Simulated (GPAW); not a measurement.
**Core-hole calculation of the Ag L₃ edge in AgCl (P2_1/m)**

Aim: the near-edge shape at the Ag L₃ edge of AgCl (P2_1/m), and what the core hole does to it.

Main program and level: GPAW 26.7.0; X-ray absorption from dipole matrix elements to empty bands, plane-wave PAW LDA.

**1. The structure**

It takes space group P2_1/m (No. 11, monoclinic). Conventional cell: a = 3.927 Å, b = 4.003 Å, c = 5.599 Å, α = 90.00°, β = 95.63°, γ = 90.00°. Ag has 6 Cl at 2.77 to 2.90 Å nearest. Nearest to Cl lie 6 Ag at 2.77 to 2.90 Å. Farther neighbours and most contacts between anions are not listed.

Coordinates:

```xyz
4
Lattice="3.9269 0.0000 0.0000 0.0000 4.0030 0.0000 -0.5492 0.0000 5.5724" Properties=species:S:1:pos:R:3 pbc="T T T"
Ag    2.7749    3.0023    4.3572
Ag    0.6029    1.0008    1.2152
Cl    0.7430    1.0008    4.1093
Cl    2.6347    3.0023    1.4631
```

**2. Ground state of the crystal**

The ground state comes first: it tells whether the system has a gap, which decides how the excited electron is treated.

scf.py

```python
import numpy as np
from ase import Atoms
from ase.parallel import parprint, paropen
from gpaw import GPAW, PW, FermiDirac, Mixer, MixerDif, setup_paths
from gpaw.test import gen
setup_paths.insert(0, '.')
gen('Ag', name='nch2p', xcname='LDA', corehole=(2, 1, 0), write_xml=True)
from gpaw.mpi import world
world.barrier()

atoms = Atoms('Ag2Cl2',
    cell=[[3.926879, 0, 0],
     [0, 4.003047, 0],
     [-0.549155, 0, 5.572425]],
    scaled_positions=[[0.815981, 0.75, 0.781919],
     [0.184019, 0.25, 0.218081],
     [0.292342, 0.25, 0.737436],
     [0.707658, 0.75, 0.262564]],
    pbc=True)
atoms.calc = calc = GPAW(legacy_gpaw=True, mode=PW(430), xc='LDA', setups={0: 'nch2p'},
    kpts={'size': (6, 6, 5), 'gamma': True}, occupations=FermiDirac(0.05),
    charge=0, mixer=Mixer(0.1, 5, 50), maxiter=150,
    convergence={'density': 0.0001}, txt='scf.txt')
energy = atoms.get_potential_energy() + calc.get_reference_energy()
ef = calc.get_fermi_level()
out = dict(energy=energy, fermi=ef, forces=atoms.get_forces().tolist())
parprint(f'all-electron energy {energy:.4f} eV, Fermi level {ef:.4f} eV')
ev = np.array([[calc.get_eigenvalues(k, s) for k in range(len(calc.get_ibz_k_points()))] for s in range(calc.get_number_of_spins())])
out['homo'], out['lumo'], out['counts'] = ev[ev < ef].max(), ev[ev > ef].min(), sorted(set((ev < ef).sum((0, 2)).tolist()))
out['filled'] = (ev[:, 0] < ef).sum(1).tolist()
import json
with paropen('out.json', 'w') as f:
    json.dump(out, f)
```

Run with:

```bash
OMP_NUM_THREADS=1 mpirun -n 4 gpaw python scf.py
```

Numbers of over 12 decimals in the logs are rounded to 6 here.

The log of the run:

```text
Input parameters:
  convergence: {density: 0.0001}
  kpts: {gamma: True,
         size: (6, 6, 5)}
  maxiter: 150
  mixer: {backend: pulay,
          beta: 0.1,
          method: separate,
          nmaxold: 5,
          weight: 50}
  mode: {ecut: 430.0,
         name: pw}
  occupations: {fixmagmom: False,
                name: fermi-dirac,
                width: 0.05}
  setups: {0: nch2p}

Initialize ...

[... PAW data sets ...]

Reference energy: -313967.323774  # eV

Spin-paired calculation

[... convergence settings ...]
Symmetries present (total): 1
  [... symmetry matrices ...]

180 k-points: 6 x 6 x 5 Monkhorst-Pack grid + [1/12,1/12,0.000000]
92 k-points in the irreducible part of the Brillouin zone
       k-points in crystal coordinates                weights
   0:     0.00000000    0.00000000    0.00000000          1/180
   1:     0.00000000    0.00000000    0.20000000          2/180
   2:     0.00000000    0.00000000    0.40000000          2/180
   3:     0.00000000    0.16666667   -0.40000000          2/180
   4:     0.00000000    0.16666667   -0.20000000          2/180
   5:     0.00000000    0.16666667    0.00000000          2/180
   6:     0.00000000    0.16666667    0.20000000          2/180
   7:     0.00000000    0.16666667    0.40000000          2/180
   8:     0.00000000    0.33333333   -0.40000000          2/180
   9:     0.00000000    0.33333333   -0.20000000          2/180
          ...
  91:     0.50000000    0.50000000    0.40000000          2/180

Wave functions: Plane wave expansion
  Cutoff energy: 430.000 eV
  Number of coefficients (min, max): 1745, 1787
  Pulay-stress correction: 0.000000 eV/Ang^3 (de/decut=0.000000)
  Using FFTW library
  Wavefunction extrapolation:
    Improved wavefunction reuse through dual PAW basis

Occupation numbers: Fermi-Dirac:
  width: 0.0500  # eV

Eigensolver
   Davidson(niter=2)

Densities:
  Coarse grid: 20*20*27 grid
  Fine grid: 40*40*54 grid
  Total Charge: 0.000000

Density mixing:
  Method: separate
  Backend: pulay
  Linear mixing parameter: 0.1
  old densities: 5
  Width of damping distribution: 1.1
  Damping of long wavelength oscillations: 50

[... Hamiltonian set-up ...]
Number of atoms: 4
Number of atomic orbitals: 32
Number of bands in calculation: 32
Number of valence electrons: 48
Bands to converge: occupied

... initialized

Initializing position-dependent things.

Density initialized from atomic densities
Creating initial wave functions:
  32 bands from LCAO basis set

              Ag
        Cl

             Cl
       Ag

Atomic positions and initial magnetic moments

Positions:
   0 Ag     2.774864    3.002285    4.357185    ( 0.0000,  0.0000,  0.0000)
   1 Ag     0.602860    1.000762    1.215240    ( 0.0000,  0.0000,  0.0000)
   2 Cl     0.743025    1.000762    4.109307    ( 0.0000,  0.0000,  0.0000)
   3 Cl     2.634699    3.002285    1.463118    ( 0.0000,  0.0000,  0.0000)

Unit cell:
           periodic     x           y           z      points  spacing
  1. axis:    yes    3.926879    0.000000    0.000000    20     0.1954
  2. axis:    yes    0.000000    4.003047    0.000000    20     0.2002
  3. axis:    yes   -0.549155    0.000000    5.572425    27     0.2064

  Lengths:   3.926879   4.003047   5.599419
  Angles:   90.000000  95.628249  90.000000

Effective grid spacing dv^(1/3) = 0.2009

iter:   1   -13.731608
iter:   2   -13.614946   -1.84  -1.58
iter:   3   -13.438395   -2.13  -1.65
iter:   4   -13.438347   -3.82  -1.88
iter:   5   -13.449435c  -3.06  -1.88
iter:   6   -13.433490c  -3.50  -2.03
iter:   7   -13.420110   -3.43  -2.60
iter:   8   -13.418960c  -4.21  -3.05
iter:   9   -13.418926c  -5.37  -3.32
iter:  10   -13.418804c  -5.14  -3.56
iter:  11   -13.418805c  -6.57  -4.38c
iter:  12   -13.418804c  -7.68c -4.49c

Converged after 12 iterations.

Dipole moment: (0.000000, -0.000000, -0.000000) |e|*Ang

Energy contributions relative to reference atoms: (reference = -313967.323774)

Kinetic:         +6.206469
Potential:       -7.574481
External:        +0.000000
XC:             -12.101667
Entropy (-ST):   -0.000086
Local:           +0.050917
SIC:             +0.000000
--------------------------
Free energy:    -13.418848
Extrapolated:   -13.418804

Showing only first 2 kpts
 Kpt  Band  Eigenvalues  Occupancy
  0    22      1.69906    2.00000
  0    23      1.91419    2.00000
  0    24      3.87095    0.02183
  0    25      5.69687    0.00000

  1    22      1.78045    2.00000
  1    23      2.08258    2.00000
  1    24      4.54875    0.00000
  1    25      6.00889    0.00000

Fermi level: 3.64561

Gap: 0.549 eV
Transition (v -> c):
  (s=0, k=78, n=23, [0.50, 0.00, 0.40]) -> (s=0, k=0, n=24, [0.00, 0.00, 0.00])
Direct/indirect transitions are different
Direct gap: 1.957 eV
Transition at: (s=0, k=0, n=23, [0.00, 0.00, 0.00])

Forces in eV/Ang:
  0 Ag   -0.02419    0.00000   -0.01734
  1 Ag    0.02419   -0.00000    0.01734
  2 Cl   -0.10550   -0.00000    0.09394
  3 Cl    0.10550    0.00000   -0.09394
Scalar-relativistic atomic LDA calculation for Ag (Silver, Z=47)
Core hole in 2p state (2p occupation: 6.0)
750 radial gridpoints.
|------------------------------------------------|
|------------------------------------------------|
[... the atom generator's iteration count ...]

Energy contributions:
-------------------------
Kinetic:    +5510.000836
XC:          -144.101411
Potential: -10674.873107
-------------------------
Total:      -5308.973682

state      eigenvalue         ekin         rmax
-----------------------------------------------
1s^2.0 :  -928.776947  1179.357643        0.020
2s^2.0 :  -136.824728   242.894140        0.114
2p^6.0 :  -122.903624   232.029195        0.091
3s^2.0 :   -25.066491    67.390895        0.333
3p^6.0 :   -20.478896    62.614659        0.326
3d^10.0:   -13.189680    56.492786        0.273
4s^2.0 :    -3.490816    17.123243        0.822
4p^6.0 :    -2.156374    14.169811        0.875
4d^10.0:    -0.281652     7.720670        1.037
5s^1.0 :    -0.173029     1.452445        2.486
5p^0.0 :    -0.031010     0.511555        3.670
-----------------------------------------------
(units: Bohr and Hartree)

Generating PAW setup
Kinetic energy of the core from tauc = 5480.834994470543
Cutoffs:
rc(s)=2.430
rc(p)=2.510
rc(d)=2.230
rc(vbar)=2.460
rc(comp)=2.370
rc(nct)=2.510

Kinetic energy of the core states: 5346.322821
Charge: 0.0
Core electrons: 30.0
Valence electrons: 17.0
Pseudo-core charge: 0.069447
Shape function alpha=1.780
Pseudo-electron charge 6.189384
state    eigenvalue         norm
--------------------------------
5s(1) :    -0.173029     1.052842
*s    :     0.826971
4p(6) :    -2.156374     0.098157
5p(0) :    -0.031010     1.000632
4d(10):    -0.281652     0.447815
*d    :     0.718348
--------------------------------

Diagonalizing with gridspacing h=0.050

state   all-electron     PAW
-------------------------------
5s:      -0.173029    -0.173164
4p:      -2.156374    -2.156890
4d:      -0.281652    -0.282465
*f:                    0.070818
-------------------------------
all-electron energy -313980.7426 eV, Fermi level 3.6456 eV
```

Elapsed: 19 s, on 4 MPI ranks of Arm Neoverse V2, shared host; peak memory 0.21 GiB.

The mesh shows a gap of 0.55 eV, so the hole is first treated in a charged cell, without the excited electron.

**3. Spectrum without a core hole, Ag atom 1**

Without a hole the spectrum is the empty density of states of the right symmetry on the absorber, weighted by matrix elements. It needs only the small cell and serves as the baseline. The data set with a hole of occupation 0 only carries the core orbital.

The absorber has 3 Cl at 2.77 Å, 2 Cl at 2.86 Å and 1 Cl at 2.90 Å (distorted octahedral, site symmetry m).

xas.py

```python
import numpy as np
from ase import Atoms
from ase.parallel import parprint, paropen
from gpaw import GPAW, PW, FermiDirac, Mixer, MixerDif, setup_paths
from gpaw.test import gen
setup_paths.insert(0, '.')
gen('Ag', name='nch2p', xcname='LDA', corehole=(2, 1, 0), write_xml=True)
from gpaw.mpi import world
world.barrier()

atoms = Atoms('Ag2Cl2',
    cell=[[3.926879, 0, 0],
     [0, 4.003047, 0],
     [-0.549155, 0, 5.572425]],
    scaled_positions=[[0.815981, 0.75, 0.781919],
     [0.184019, 0.25, 0.218081],
     [0.292342, 0.25, 0.737436],
     [0.707658, 0.75, 0.262564]],
    pbc=True)
atoms.calc = calc = GPAW(legacy_gpaw=True, mode=PW(430), xc='LDA', setups={0: 'nch2p'},
    kpts={'size': (6, 6, 5), 'gamma': True}, occupations=FermiDirac(0.02),
    charge=0, mixer=Mixer(0.1, 5, 50), maxiter=150,
    convergence={'density': 0.0001}, txt='scf.txt')
energy = atoms.get_potential_energy() + calc.get_reference_energy()
ef = calc.get_fermi_level()
out = dict(energy=energy, fermi=ef, forces=atoms.get_forces().tolist())
parprint(f'all-electron energy {energy:.4f} eV, Fermi level {ef:.4f} eV')
ev = np.array([[calc.get_eigenvalues(k, s) for k in range(len(calc.get_ibz_k_points()))] for s in range(calc.get_number_of_spins())])
out['homo'], out['lumo'], out['counts'] = ev[ev < ef].max(), ev[ev > ef].min(), sorted(set((ev < ef).sum((0, 2)).tolist()))
out['filled'] = (ev[:, 0] < ef).sum(1).tolist()

from ase.units import Ha
from gpaw.xas import dipole_matrix_elements
nb = int(calc.get_number_of_electrons() / 2) + 55
top, nb = nb, nb + 8 + nb // 12
nscf = calc.fixed_density(kpts={'size': (4, 4, 3), 'gamma': True}, nbands=nb,
    convergence={'bands': top, 'eigenstates': 1e-5}, maxiter=60, txt='nscf.txt')
cell = atoms.cell.array
ops = [cell.T @ U.T @ np.linalg.inv(cell.T) for U in nscf.wfs.kd.symmetry.op_scc]
filled = [24]  # bands filled in the ground state, by spin
E = np.arange(-25, 34, 0.1)
fwhm = np.interp(E, [4, 25], [2.4, 3.5])
Y, X, zero, highest = 0, 0, 1e9, 1e9
for spin in range(nscf.get_number_of_spins()):
    wfs = nscf.wfs
    A = dipole_matrix_elements(wfs.setups[0])
    eps = np.zeros((wfs.kd.nibzkpts, nb))
    d = np.zeros((3, A.shape[1], wfs.kd.nibzkpts, nb), complex)
    for kpt in wfs.kpt_u:
        if kpt.s == spin and 0 in kpt.P_ani:
            eps[kpt.k] = kpt.eps_n * Ha
            d[:, :, kpt.k] = (kpt.weight * wfs.nspins / 2) ** 0.5 * np.inner(A, kpt.P_ani[0])
    world.sum(eps)
    world.sum(d)
    T = np.einsum('amkn,bmkn->abkn', d, d.conj()).real
    T = sum(np.einsum('ai,ijkn,bj->abkn', R, T, R) for R in ops) / len(ops)
    empty = np.ones_like(eps, bool) & (np.arange(nb) >= filled[spin])
    zero, highest = min(zero, eps[empty].min()), min(highest, eps[:, top - 1].min())
    lines = [(eps, T, empty)] if spin == 0 else lines + [(eps, T, empty)]
for eps, T, empty in lines:
    f = np.einsum('aakn->akn', T).reshape(3, -1)
    x = eps.ravel() - zero
    w = np.interp(x, E, fwhm) / 2.35482
    g = np.exp(-0.5 * ((E[:, None] - x) / w) ** 2) / (w * (2 * np.pi) ** 0.5)
    Y = Y + (f * empty.ravel()) @ g.T
    X = X + (f * ~empty.ravel()) @ g.T
out.update(E=E.round(2).tolist(), xas=Y.tolist(), xes=X.tolist(), zero=zero, valid=highest - zero, nk=len(eps), nb=nb)
for i in range(0, len(E), 10):
    parprint(f'{E[i]:7.2f}', *(f'{v:10.3e}' for v in Y[:, i]))
import json
with paropen('out.json', 'w') as f:
    json.dump(out, f)
```

Run with:

```bash
OMP_NUM_THREADS=1 mpirun -n 4 gpaw python xas.py
```

The log of the run:

```text
Input parameters:
  convergence: {density: 0.0001}
  kpts: {gamma: True,
         size: (6, 6, 5)}
  maxiter: 150
  mixer: {backend: pulay,
          beta: 0.1,
          method: separate,
          nmaxold: 5,
          weight: 50}
  mode: {ecut: 430.0,
         name: pw}
  occupations: {fixmagmom: False,
                name: fermi-dirac,
                width: 0.02}
  setups: {0: nch2p}

Initialize ...

[...]
*d    :     0.718348
--------------------------------

Diagonalizing with gridspacing h=0.050

state   all-electron     PAW
-------------------------------
5s:      -0.173029    -0.173164
4p:      -2.156374    -2.156890
4d:      -0.281652    -0.282465
*f:                    0.070818
-------------------------------
all-electron energy -313980.7426 eV, Fermi level 3.6072 eV
[...]
32.00  4.311e-06  4.281e-06  4.493e-06
  33.00  4.060e-06  4.138e-06  4.304e-06
[key lines of the parts left out:]
Converged after 12 iterations.
Dipole moment: (0.000000, -0.000000, -0.000000) |e|*Ang
Free energy:    -13.418835
Fermi level: 3.60722
```

Elapsed: 29 s, on 4 MPI ranks; peak memory 0.27 GiB.

The Ag L₃ spectrum, Ag atom 1, no core hole (energy from the lowest empty level; intensity scaled to a mean of 1 over the first 20 eV; polarised curves are means over the symmetry-equivalent atoms):

| E (eV) | isotropic | ε ∥ x | ε ∥ y | ε ∥ z |
| --- | --- | --- | --- | --- |
| -2.0 | 0.00 | 0.00 | 0.00 | 0.00 |
| -1.5 | 0.00 | 0.00 | 0.00 | 0.00 |
| -1.0 | 0.00 | 0.00 | 0.00 | 0.01 |
| -0.5 | 0.01 | 0.01 | 0.01 | 0.02 |
| 0.0 | 0.03 | 0.02 | 0.02 | 0.04 |
| 0.5 | 0.06 | 0.05 | 0.05 | 0.08 |
| 1.0 | 0.12 | 0.11 | 0.11 | 0.15 |
| 1.5 | 0.21 | 0.19 | 0.19 | 0.25 |
| 2.0 | 0.32 | 0.29 | 0.30 | 0.36 |
| 2.5 | 0.41 | 0.38 | 0.39 | 0.46 |
| 3.0 | 0.47 | 0.44 | 0.45 | 0.52 |
| 3.5 | 0.47 | 0.45 | 0.45 | 0.51 |
| 4.0 | 0.44 | 0.42 | 0.42 | 0.47 |
| 4.5 | 0.42 | 0.41 | 0.40 | 0.45 |
| 5.0 | 0.46 | 0.45 | 0.43 | 0.49 |
| 5.5 | 0.57 | 0.55 | 0.55 | 0.60 |
| 6.0 | 0.73 | 0.72 | 0.73 | 0.75 |
| 6.5 | 0.92 | 0.90 | 0.94 | 0.92 |
| 7.0 | 1.08 | 1.06 | 1.10 | 1.08 |
| 7.5 | 1.17 | 1.15 | 1.19 | 1.17 |
| 8.0 | 1.17 | 1.15 | 1.17 | 1.17 |
| 8.5 | 1.09 | 1.09 | 1.08 | 1.10 |
| 9.0 | 0.99 | 1.01 | 0.97 | 1.00 |
| 9.5 | 0.92 | 0.94 | 0.90 | 0.92 |
| 10.0 | 0.90 | 0.93 | 0.89 | 0.88 |
| 10.5 | 0.92 | 0.95 | 0.92 | 0.89 |
| 11.0 | 0.96 | 0.99 | 0.97 | 0.93 |
| 11.5 | 1.00 | 1.02 | 1.02 | 0.96 |
| 12.0 | 1.03 | 1.05 | 1.05 | 1.00 |
| 12.5 | 1.07 | 1.08 | 1.10 | 1.04 |
| 13.0 | 1.13 | 1.13 | 1.15 | 1.10 |
| 13.5 | 1.22 | 1.23 | 1.24 | 1.20 |
| 14.0 | 1.34 | 1.35 | 1.35 | 1.32 |
| 14.5 | 1.47 | 1.49 | 1.47 | 1.44 |
| 15.0 | 1.58 | 1.61 | 1.59 | 1.56 |
| 15.5 | 1.67 | 1.68 | 1.68 | 1.64 |
| 16.0 | 1.71 | 1.71 | 1.73 | 1.69 |
| 16.5 | 1.71 | 1.70 | 1.71 | 1.71 |
| 17.0 | 1.67 | 1.65 | 1.65 | 1.70 |
| 17.5 | 1.61 | 1.60 | 1.57 | 1.66 |
| 18.0 | 1.55 | 1.54 | 1.50 | 1.62 |
| 18.5 | 1.52 | 1.51 | 1.46 | 1.58 |
| 19.0 | 1.51 | 1.50 | 1.48 | 1.56 |
| 19.5 | 1.54 | 1.52 | 1.54 | 1.56 |
| 20.0 | 1.59 | 1.56 | 1.62 | 1.59 |
| 20.5 | 1.64 | 1.60 | 1.68 | 1.63 |
| 21.0 | 1.67 | 1.62 | 1.72 | 1.67 |
| 21.5 | 1.68 | 1.63 | 1.71 | 1.70 |
| 22.0 | 1.68 | 1.64 | 1.68 | 1.71 |
| 22.5 | 1.66 | 1.63 | 1.64 | 1.72 |
| 23.0 | 1.66 | 1.63 | 1.61 | 1.72 |
| 23.5 | 1.65 | 1.63 | 1.60 | 1.71 |
| 24.0 | 1.65 | 1.63 | 1.60 | 1.70 |
| 24.5 | 1.64 | 1.63 | 1.60 | 1.68 |
| 25.0 | 1.63 | 1.64 | 1.60 | 1.65 |
| 25.5 | 1.63 | 1.65 | 1.61 | 1.63 |
| 26.0 | 1.64 | 1.68 | 1.63 | 1.61 |
| 26.5 | 1.66 | 1.71 | 1.67 | 1.61 |
| 27.0 | 1.70 | 1.76 | 1.72 | 1.62 |
| 27.5 | 1.73 | 1.80 | 1.77 | 1.63 |
| 28.0 | 1.76 | 1.83 | 1.81 | 1.64 |
| 28.5 | 1.77 | 1.84 | 1.82 | 1.65 |
| 29.0 | 1.76 | 1.82 | 1.81 | 1.65 |
| 29.5 | 1.74 | 1.79 | 1.78 | 1.64 |
| 30.0 | 1.70 | 1.75 | 1.73 | 1.63 |
| 30.5 | 1.67 | 1.70 | 1.67 | 1.63 |
| 31.0 | 1.62 | 1.64 | 1.61 | 1.62 |
| 31.5 | 1.58 | 1.58 | 1.56 | 1.61 |
| 32.0 | 1.54 | 1.52 | 1.51 | 1.59 |

Main maxima below 30 eV (height): 3.2 eV (0.48), 7.8 eV (1.18), 16.2 eV (1.71), 21.6 eV (1.68) and 28.6 eV (1.77). At an L edge the dipole rule selects empty d and s states; the absorber's d shell is nominally full, so the onset shows only d character mixed into the empty bands.

The same matrix elements for filled bands give the Ag L₃ emission of Ag atom 1 (ground-state approximation; energy from the lowest empty level, largest value 1):

| E (eV) | emission |
| --- | --- |
| -24.00 | 0.00 |
| -23.25 | 0.00 |
| -22.50 | 0.00 |
| -21.75 | 0.00 |
| -21.00 | 0.00 |
| -20.25 | 0.00 |
| -19.50 | 0.00 |
| -18.75 | 0.00 |
| -18.00 | 0.00 |
| -17.25 | 0.00 |
| -16.50 | 0.00 |
| -15.75 | 0.00 |
| -15.00 | 0.00 |
| -14.25 | 0.00 |
| -13.50 | 0.00 |
| -12.75 | 0.00 |
| -12.00 | 0.00 |
| -11.25 | 0.00 |
| -10.50 | 0.00 |
| -9.75 | 0.00 |
| -9.00 | 0.00 |
| -8.25 | 0.00 |
| -7.50 | 0.00 |
| -6.75 | 0.02 |
| -6.00 | 0.06 |
| -5.25 | 0.16 |
| -4.50 | 0.35 |
| -3.75 | 0.64 |
| -3.00 | 0.93 |
| -2.25 | 0.98 |
| -1.50 | 0.72 |
| -0.75 | 0.38 |
| 0.00 | 0.15 |
| 0.75 | 0.04 |
| 1.50 | 0.01 |
| 2.25 | 0.00 |
| 3.00 | 0.00 |

Emission maxima: -2.6 eV (1.00).

**4. Supercell without a hole, the energy reference**

The photon energy needs a difference of total energies, so the cell and mesh of the coming hole run are first run without a hole.

scf.py: that of step 2 with these lines changed.

```diff
@@ -10,13 +10,25 @@
 
-atoms = Atoms('Ag2Cl2',
-    cell=[[3.926879, 0, 0],
-     [0, 4.003047, 0],
-     [-0.549155, 0, 5.572425]],
-    scaled_positions=[[0.815981, 0.75, 0.781919],
-     [0.184019, 0.25, 0.218081],
-     [0.292342, 0.25, 0.737436],
-     [0.707658, 0.75, 0.262564]],
+atoms = Atoms('Ag8Cl8',
+    cell=[[3.377724, 4.003047, 5.572425],
+     [-3.377724, 4.003047, -5.572425],
+     [-7.853758, 0, 0]],
+    scaled_positions=[[0.7659595, 0.9840405, 0.982969],
+     [0.7659595, 0.9840405, 0.482969],
+     [0.2659595, 0.4840405, 0.982969],
+     [0.2659595, 0.4840405, 0.482969],
+     [0.2340405, 0.0159595, 0.017031],
+     [0.2340405, 0.0159595, 0.517031],
+     [0.7340405, 0.5159595, 0.017031],
+     [0.7340405, 0.5159595, 0.517031],
+     [0.493718, 0.756282, 0.222547],
+     [0.493718, 0.756282, 0.722547],
+     [0.993718, 0.256282, 0.222547],
+     [0.993718, 0.256282, 0.722547],
+     [0.506282, 0.243718, 0.777453],
+     [0.506282, 0.243718, 0.277453],
+     [0.006282, 0.743718, 0.777453],
+     [0.006282, 0.743718, 0.277453]],
     pbc=True)
 atoms.calc = calc = GPAW(legacy_gpaw=True, mode=PW(430), xc='LDA', setups={0: 'nch2p'},
-    kpts={'size': (6, 6, 5), 'gamma': True}, occupations=FermiDirac(0.05),
+    kpts={'size': (2, 2, 2), 'gamma': True}, occupations=FermiDirac(0.02),
     charge=0, mixer=Mixer(0.1, 5, 50), maxiter=150,
```

Run with:

```bash
OMP_NUM_THREADS=1 mpirun -n 4 gpaw python scf.py
```

The log of the run:

```text
Input parameters:
  convergence: {density: 0.0001}
  kpts: {gamma: True,
         size: (2, 2, 2)}
  maxiter: 150
  mixer: {backend: pulay,
          beta: 0.1,
          method: separate,
          nmaxold: 5,
          weight: 50}
  mode: {ecut: 430.0,
         name: pw}
  occupations: {fixmagmom: False,
                name: fermi-dirac,
                width: 0.02}
  setups: {0: nch2p}

Initialize ...

[...]
*s    :     0.826971
4p(6) :    -2.156374     0.098157
5p(0) :    -0.031010     1.000632
4d(10):    -0.281652     0.447815
*d    :     0.718348
--------------------------------

Diagonalizing with gridspacing h=0.050

state   all-electron     PAW
-------------------------------
5s:      -0.173029    -0.173164
4p:      -2.156374    -2.156890
4d:      -0.281652    -0.282465
*f:                    0.070818
-------------------------------
all-electron energy -1255922.8728 eV, Fermi level 3.6056 eV
[key lines of the parts left out:]
Converged after 15 iterations.
Dipole moment: (-0.000000, 0.000000, -0.000000) |e|*Ang
Free energy:    -53.577672
Fermi level: 3.60564
```

The job ended after 60 s (4 MPI ranks; peak memory 0.38 GiB).

Reference energy: -1255922.873 eV with the cores included.

(Part 1 of 3 ends here.)

[Banner, clock and machine lines of the logs are left out without a mark of their own.]

[Logs are printed without paths, hosts, clocks, repeated set-up lines and the standing remarks that a program may print on its own settings, such as how far it seeks lower states.]

[Hosts, paths, dates, database ids (printed as entryN), source tags and the programs' standing remarks are cut or masked in the printed files.]

[Lists of maxima count a maximum above −3 eV only where it reaches 4 % of the highest in the window and stands out from its surroundings by 2 % of it (1.5 % where it reaches 55 %); shoulders and weaker maxima are passed over, and of the rest the first, up to two pre-edge ones and the few strongest are named.]
